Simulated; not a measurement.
# Quasiparticle gap of RbCaH3 (Pm-3m)

How far does one-shot GW move the HSE06 gap of RbCaH3 (Pm-3m)?

Calculated with the unnamed code; HSE06, then G0W0 on it, plane waves, PAW.

### Step 1. Starting point

The structure is cubic, space group Pm-3m (No. 221). Conventional cell: a = 4.547 Å, b = 4.547 Å, c = 4.547 Å, α = 90.00°, β = 90.00°, γ = 90.00°. Nearest to Rb lie 12 H at 3.22 Å. Ca has 6 H at 2.27 Å nearest. Nearest to H lie 2 Ca at 2.27 Å and 8 H at 3.22 Å and 4 Rb at 3.22 Å. Farther neighbours are not listed.

The cell and positions come from the Crystallography Open Database and are kept as given unless a step says otherwise. The default PAW set here is soft_2. Its files were made with PBE.

### Step 2. HSE06 levels on the mesh and at listed points

HSE06 mixes in a quarter of exact exchange at short range.

This step: DFT, HSE06, plane waves, PAW.

input.yaml reads:

```yaml
crystal:
  lattice:
    - [4.547, 0.0, 0.0]
    - [0.0, 4.547, 0.0]
    - [0.0, 0.0, 4.547]
  atoms:
    - { symbol: Rb, position: [0.0, 0.0, 0.0] }
    - { symbol: Ca, position: [0.5, 0.5, 0.5] }
    - { symbol: H, position: [0.0, 0.5, 0.5] }
    - { symbol: H, position: [0.5, 0.0, 0.5] }
    - { symbol: H, position: [0.5, 0.5, 0.0] }
kpoints:
  mp_grid: { grid: [4, 4, 4] }
  band_path:
    path: [[0.0, 0.0, 0.0], [0.0, 0.5, 0.0], [0.5, 0.5, 0.0], [0.5, 0.5, 0.5]]
    npoints: 1
hamiltonian:
  xc: hse06
scf:
  occupations: { method: fixed }
  n_extra_bands: 5
output:
  forces: true
  stress: true
  eigenvalues: true
```

Launch:

```
> dft run input.yaml --threads 3 --pin off --max-ram 64512MiB --backend cuda --events-out ev --progress --plain --runs-dir out --devices 1 --max-vram 24GiB  # rebuilt from the run's record
```

Numbers of over 12 decimals in the logs are rounded to 6 here.

The log of the run:

```text
Warning: output.stress: scf.convergence.dr2_threshold = 1e-7 eV (the SCF's general default) is looser than the 5e-10 eV advised for a printed stress (1e-10 eV for each atom of the cell: 5). What an SCF threshold leaves in a stress goes as its square root, and in the free energy as the threshold itself, and one threshold admits the most on a small cell: [figures from the program's tests cut] Set scf.convergence.dr2_threshold to 5e-10 eV or tighter. The threshold is an SCF's pass mark: one that does not reach it within its budget of iterations ends unconverged, or closes short of it on a stop that the run arms, and scf.convergence.dr2_threshold's page says what that costs each kind of run
Warning: output.stress: scf.exx.energy_threshold = 1e-6 eV is looser than the 5e-8 eV advised for a stress under a hybrid functional (1e-8 eV for each atom of the cell: 5). Every SCF of the exchange loop can meet its threshold on dr2 while the loop round them stops early: no threshold on dr2 bounds what that leaves in the stress. Set scf.exx.energy_threshold to 5e-8 eV or tighter. The threshold is the loop's pass mark: a loop that does not reach it within its budget of cycles ends unconverged, and scf.exx.energy_threshold's page has the law
scf.n_extra_bands = 5 over 11 filled bands (N_el = 22.0): the run solves 16 bands
GPUs: using 1 of 1 available (devices: 1).
Engine: dft, x86_64-unknown-linux-gnu
Pseudopotentials: kind: paw
Pseudopotential: Rb, paw, valence charge 9, recommended cutoff 420 eV (normal), Rb.paw
Pseudopotential: Ca, paw, valence charge 10, recommended cutoff 420 eV (normal), Ca.paw
Pseudopotential: H, paw, valence charge 1, recommended cutoff 420 eV (normal), H.paw
Functional definition: HSE06
  parameter a = 0.25
  parameter omega = 0.11/bohr
  exchange = pbe_x - a*pbe_x_sr(omega) + a*exact_x_sr(omega)
  correlation = pbe_c
davidson cushion auto → on  (no smearing: the cushion is to keep the highest requested band from converging to the state above it; pin scf.eigensolver.cushion to override)
device memory: the entry about to start is reckoned to put 0.6 GiB on a device that reports 69.6 GiB free (of which the cap on the GPU budget leaves the run 24.0 GiB)
GPU FFT provider: cuFFT
GPU libraries: cuBLAS 13.8.2, cuFFT 12.4.0, cuSOLVER 12.3.4
Crystal: 5 atoms, lattice volume = 94.010 Å³
Basis set: ecut = 420 eV, 1839 PW (Γ), exchange–correlation on 64×64×64 points (8 copies of the dense FFT grid, shifted against one another)
Bands: 16, of which v1, the nominal top of the filled ones, is band 11 counted from 1 (10 counted from 0)
Symmetry: 48 space group operations
Space group: Pm-3m (ITA 221), of the structure as read, at distance tolerance 4.5e-5 Å
k-points: 10 of 64
Non-local potential: Rb, projectors of the file, l = 0: 3, l = 1: 2, l = 2: 2
Non-local potential: Ca, projectors of the file, l = 0: 3, l = 1: 2, l = 2: 2
Non-local potential: H, projectors of the file, l = 0: 2, l = 1: 1
PAW form: soft (Blöchl's): semilocal exchange-correlation on the pseudo side does not see the compensation charge
PAW frozen core: Rb, regenerated for the run's functional, and the local potential with it (the file was generated under x = pbe(κ = 0.804, μ = 0.219515), c = pbe(β = 0.066725))
PAW frozen core: Ca, regenerated for the run's functional, and the local potential with it (the file was generated under x = pbe(κ = 0.804, μ = 0.219515), c = pbe(β = 0.066725))
PAW one-centre angular grid: Rb, 110 points (default); XC on 64 Gauss nodes
PAW one-centre angular grid: Ca, 110 points (default); XC on 64 Gauss nodes
PAW one-centre angular grid: H, 110 points (default); XC on 64 Gauss nodes
Initial density: superposition of atomic densities (neutral atoms: chi_scale 0, normalization atom), corrected by the library's trained network
Initial wavefunctions: pseudopotential atomic-orbital guess
GPU buffer pool allocated for 32768 grid points (all kernels)
GPU transforms: local potential and band sums: pruned to the plane-wave sphere, on 32×32×32
Functional: x = pbe(κ = 0.804, μ = 0.219515), c = pbe(β = 0.066725), warm-up for x = pbe(κ = 0.804, μ = 0.219515) + 0.25 (exact − pbe) at short range (hse, ω = 0.207870 Å⁻¹), c = pbe(β = 0.066725); HSE06 as pw.x's `hse` composes it (authors' and Libxc's form: `xc: wpbeh`)
SCF iter   1: F=—  HF=-5133.749665 eV  |F-HF|=—  |Δ(HF+E_count)|=         —  Δρ=1.11e-3  dr2=1.38e-3  ethr=1.77e-3  ⟨swp⟩=12.3  Hψ=928  notcnv=0
preconditioner: auto → none  [insulator: Δε(μ)=3.269 eV  Ē_g=10.584 eV  n_scr=18 (ndim 8)  ℏωp=13.3 eV  f_vac=0.000]
iter 2 solved again at ethr=6.15e-7 eV; its pass at ethr=6.25e-6 eV (dr2=1.35e-4 eV) is discarded
SCF iter   2: F=-5133.750175 eV  HF=-5133.750093 eV  |F-HF|=8.14e-5  |Δ(HF+E_count)|=   4.28e-4  Δρ=4.98e-4  dr2=1.35e-4  ethr=6.15e-7  ⟨swp⟩=2.7  Hψ=989  notcnv=0  defer=1
SCF 1 stopped early in 2 iterations: F = -5133.750175 eV  dr2 = 1.35e-4
  greatest PAW one-centre occupation: 0.995 electrons in one spin orbital (limit 2), on the Ca atom at site 1 (counted from 0), in its partial waves of l = 0
device memory: the entry about to start is reckoned to put 1.1 GiB on a device that reports 69.5 GiB free (of which the cap on the GPU budget leaves the run 24.0 GiB)
GPU FFT provider: cuFFT
GPU libraries: cuBLAS 13.8.2, cuFFT 12.4.0, cuSOLVER 12.3.4
Initial density: handed on by an earlier stage of this run
Initial wavefunctions: those handed on with the density
GPU buffer pool allocated for 32768 grid points (all kernels)
GPU transforms: local potential and band sums: pruned to the plane-wave sphere, on 32×32×32
Functional: x = pbe(κ = 0.804, μ = 0.219515) + 0.25 (exact − pbe) at short range (hse, ω = 0.207870 Å⁻¹), c = pbe(β = 0.066725); HSE06 as pw.x's `hse` composes it (authors' and Libxc's form: `xc: wpbeh`)
Exchange kernel: α = 0.2500, screened, ω = 0.2079 Å⁻¹, Wigner–Seitz truncation, v(0) = 1042.7817 eV·Å³, q-mesh 4×4×4, nearest image of the exchange supercell L = 18.19 Å, pair-density grid 20×20×20, without the augmentation charges, whose exchange is taken in its separable form by FFT convolution over the k-point mesh (sized by the pseudopotential files, 32×32×32 at the most), smooth part of the exact exchange by density-matrix convolution in up to 2.11 GiB of GPU memory as planned if the GPU has room (build and FFT work areas not counted)
Frozen-core exchange: fock
SCF iter   1: F=—  HF=-5137.279128 eV  |F-HF|=—  |Δ(HF+E_count)|=         —  Δρ=2.19e-3  dr2=5.01e-3  ethr=6.15e-6  ⟨swp⟩=8.9  Hψ=870  notcnv=0
preconditioner: auto → none  [insulator: Δε(μ)=4.461 eV  Ē_g=12.412 eV  n_scr=18 (ndim 8)  ℏωp=13.3 eV  f_vac=0.000]
SCF iter   2: F=—  HF=-5137.277413 eV  |F-HF|=—  |Δ(HF+E_count)|=   1.71e-3  Δρ=9.23e-4  dr2=7.78e-4  ethr=6.15e-6  ⟨swp⟩=5.2  Hψ=565  notcnv=0
SCF iter   3: F=—  HF=-5137.282744 eV  |F-HF|=—  |Δ(HF+E_count)|=   5.33e-3  Δρ=4.91e-4  dr2=2.66e-4  ethr=1.83e-6  ⟨swp⟩=5.8  Hψ=629  notcnv=0  defer=1
SCF iter   4: F=—  HF=-5137.282685 eV  |F-HF|=—  |Δ(HF+E_count)|=   5.82e-5  Δρ=1.14e-4  dr2=1.77e-5  ethr=1.18e-6  ⟨swp⟩=4.4  Hψ=483  notcnv=0
SCF iter   5: F=—  HF=-5137.282801 eV  |F-HF|=—  |Δ(HF+E_count)|=   1.15e-4  Δρ=7.72e-5  dr2=6.78e-6  ethr=3.59e-8  ⟨swp⟩=5.7  Hψ=616  notcnv=0
SCF iter   6: F=-5137.282798 eV  HF=-5137.282798 eV  |F-HF|=9.85e-9  |Δ(HF+E_count)|=   2.33e-6  Δρ=1.03e-5  dr2=2.09e-7  ethr=3.00e-8  ⟨swp⟩=3.4  Hψ=443  notcnv=0
SCF 2 stopped early in 6 iterations: F = -5137.282798 eV  dr2 = 2.09e-7
  greatest PAW one-centre occupation: 0.996 electrons in one spin orbital (limit 2), on the Ca atom at site 1 (counted from 0), in its partial waves of l = 0
hybrid outer 1: dexx = +6.209e-3 eV, tail = 8.92e-6 eV
GPU FFT provider: cuFFT
GPU libraries: cuBLAS 13.8.2, cuFFT 12.4.0, cuSOLVER 12.3.4
GPU buffer pool allocated for 32768 grid points (all kernels)
GPU transforms: local potential and band sums: pruned to the plane-wave sphere, on 32×32×32
Exchange kernel: α = 0.2500, screened, ω = 0.2079 Å⁻¹, Wigner–Seitz truncation, v(0) = 1042.7817 eV·Å³, q-mesh 4×4×4, nearest image of the exchange supercell L = 18.19 Å, pair-density grid 20×20×20, without the augmentation charges, whose exchange is taken in its separable form by FFT convolution over the k-point mesh (sized by the pseudopotential files, 32×32×32 at the most), smooth part of the exact exchange by density-matrix convolution in up to 2.11 GiB of GPU memory as planned if the GPU has room (build and FFT work areas not counted)
Frozen-core exchange: fock
SCF iter   1: F=—  HF=-5137.282853 eV  |F-HF|=—  |Δ(HF+E_count)|=         —  Δρ=2.99e-5  dr2=6.40e-7  ethr=2.03e-7  ⟨swp⟩=5.1  Hψ=490  notcnv=0
preconditioner: auto → none  [insulator: Δε(μ)=4.466 eV  Ē_g=12.374 eV  n_scr=18 (ndim 8)  ℏωp=13.3 eV  f_vac=0.000]
SCF iter   2: F=—  HF=-5137.282852 eV  |F-HF|=—  |Δ(HF+E_count)|=   2.48e-7  Δρ=1.13e-5  dr2=4.14e-8  ethr=2.62e-9  ⟨swp⟩=4.9  Hψ=538  notcnv=0
SCF iter   3: F=—  HF=-5137.282852 eV  |F-HF|=—  |Δ(HF+E_count)|=   1.73e-7  Δρ=3.54e-6  dr2=1.31e-8  ethr=1.15e-10  ⟨swp⟩=6.5  Hψ=595  notcnv=0  defer=4
SCF iter   4: F=-5137.282852 eV  HF=-5137.282852 eV  |F-HF|=9.09e-12  |Δ(HF+E_count)|=   5.86e-9  Δρ=2.93e-7  dr2=3.18e-10  ethr=5.65e-11  ⟨swp⟩=4.6  Hψ=493  notcnv=0  defer=1
SCF 3 converged in 4 iterations: F = -5137.282852 eV  dr2 = 3.18e-10
  Residual-converged pass: ⟨swp⟩=3.0  Hψ=354  notcnv=0  max |occ|·‖R‖ = 2.4e-6 eV (tolerance 2.4e-6 eV)  dr2=3.17e-10  dr2_onsite=2.00e-12  max |Δocc| = 0.0e0
hybrid outer 2: dexx = +2.432e-7 eV, tail = 3.72e-9 eV, Δε = 8.00e-4 eV (about 1.70e-5 eV left of the loop's levels)
the search or the solves at the SCF's close seem to have found levels that the self-consistency loop had missed (the run counts 4). By its estimate they hold under 1e-12 electrons; where the run keeps them, the occupations were computed again with them
device memory: the entry about to start is reckoned to put 0.4 GiB on a device that reports 69.9 GiB free (of which the cap on the GPU budget leaves the run 24.0 GiB)
NSCF: frozen V_eff on 4 k-points
hybrid SCF converged: 2 outer / 10 inner (+2 warm-up), last move |dexx| = 2.43e-7 eV, tail = 3.72e-9 eV
Stability not checked: this state was not tested for a lower state beside it, because the functional holds exact exchange (a hybrid, or Hartree-Fock), whose exchange loop this test does not read (fock_operator; see scf.lower_state_search)
Free energy (F): -5137.282853 eV
Frozen-core exchange: fock
Harris-Foulkes:  -5137.282853 eV  (|F-HF|=9.09e-12)
Internal energy: -5137.282853 eV  (E = F + TS)
E sigma→0 (E₀):  -5137.282853 eV
Fermi energy:    1.195961 eV
--- Per-component energies (eV) ---
  E_band       = -298.844645
  E_kinetic    = 510.482080
  E_local      = -1416.021662  (includes V_loc(G=0)·N_el)
  E_nonlocal   = 239.494812
  E_hartree    = 425.463745
  E_xc         = -237.018460
  E_vxc        = -273.657525  (∫ρ·V_xc dr)
  E_exx        = -53.665424  (= α·E_x^exact, valence–valence)
  E_paw        = -3485.825875  (= ΣΔE_a)
  E_vpaw       = -102.735573  (= ΣTr[D̂ρ^β])
  E_aug_tail   = -0.003393  (compensation charges beyond the density's cutoff)
  E_ewald      = -1119.667348
  E_core_change = -0.521328  (= ΣΔE_core)
  E_smearing   = -0.000000  (= −TS)
  E_closure    = 0.000000  (closes the sum)
  Σ components = -5137.282853   (vs F -5137.282853, Δ=0.00e0)
--- Forces (eV/Å), atoms counted from 1 ---
  atom   1  Rb    -0.00000000    -0.00000000     0.00000000
  atom   2  Ca     0.00000000     0.00000000    -0.00000000
  atom   3  H      0.00000000    -0.00000000     0.00000000
  atom   4  H      0.00000000    -0.00000000     0.00000000
  atom   5  H      0.00000000    -0.00000000     0.00000000
  max |Σ_I F_I| component: 4.89e-30 eV/Å
--- Stress (GPa, compression-positive) ---
       -0.327491       0.000000       0.000000
        0.000000      -0.327491       0.000000
        0.000000      -0.000000      -0.327491
  P = ⅓ Tr σ = -0.3275 GPa (-3.275 kbar)
--- Band table (eV; the first three rows and the last of 10) ---
  k-point 0: bands = [... 7 lower, -8.7009, -1.7015, 0.9058, 0.9058, 9.1173, 9.1173, 9.1173, 9.9290, ... 1 higher]
  k-point 1: bands = [... 7 lower, -8.6947, -1.1857, 0.8893, 1.0206, 8.7012, 8.7854, 8.7854, 9.0922, ... 1 higher]
  k-point 2: bands = [... 7 lower, -8.6885, -0.3760, 0.5354, 1.1442, 8.3658, 8.5344, 8.5344, 8.9928, ... 1 higher]
  k-point 9: bands = [... 7 lower, -8.8193, 1.0092, 1.0092, 1.0092, 7.0660, 7.0660, 7.0660, 8.2327, ... 1 higher]
```

Run time: 15 s. Hardware: 1 × NVIDIA H100 80GB HBM3 (shared by 3 runs) with 3 threads of AMD EPYC 7R13 (Zen 3), shared host; peak memory 1.6 GiB; 22 s of CPU time.

The column dr2 measures how far the density is from self-consistency, as an energy; F and HF (Harris–Foulkes) agree once it is small.

This step gave:

* gap: 4.466 eV
* valence top at: M
* conduction bottom at: M
* least direct gap: 4.466 eV
* exact-exchange fraction: 0.25

Over mesh and listed points the gap is 4.466 eV, direct, at k = (0.500, 0.500, 0.000). The program's warnings for this run: stress exchange threshold loose; stress scf threshold loose.

[end of part 1 of 2]

[Paths, hosts, dates, memory and timing lines, banners, echoed tables and standing remarks are left out of the program output.]

[Logs are printed without paths, hosts, clocks, repeated set-up lines and the standing remarks that a program may print on its own settings, such as how far it seeks lower states.]

[Runs of the session that timed out or met a known fault of the program may be left out.]

[Cells called generated may have been cut or substituted from an entry of the Crystallography Open Database or the Materials Project.]

[Hosts, paths, dates, database ids (printed as entryN), source tags and the programs' standing remarks are cut or masked in the printed files.]

[Where an RPA ε∞ is given, it is that of the G0W0 mesh and is not shown converged in it. Names of k-points follow the symmetry that the program found, which can be lower than the space group named. Band edges on a path are those of the sampled points; other points can move an edge, and change direct to indirect where valleys lie close.]

[Hybrid gaps are those of their k-mesh and are not shown converged in it.]
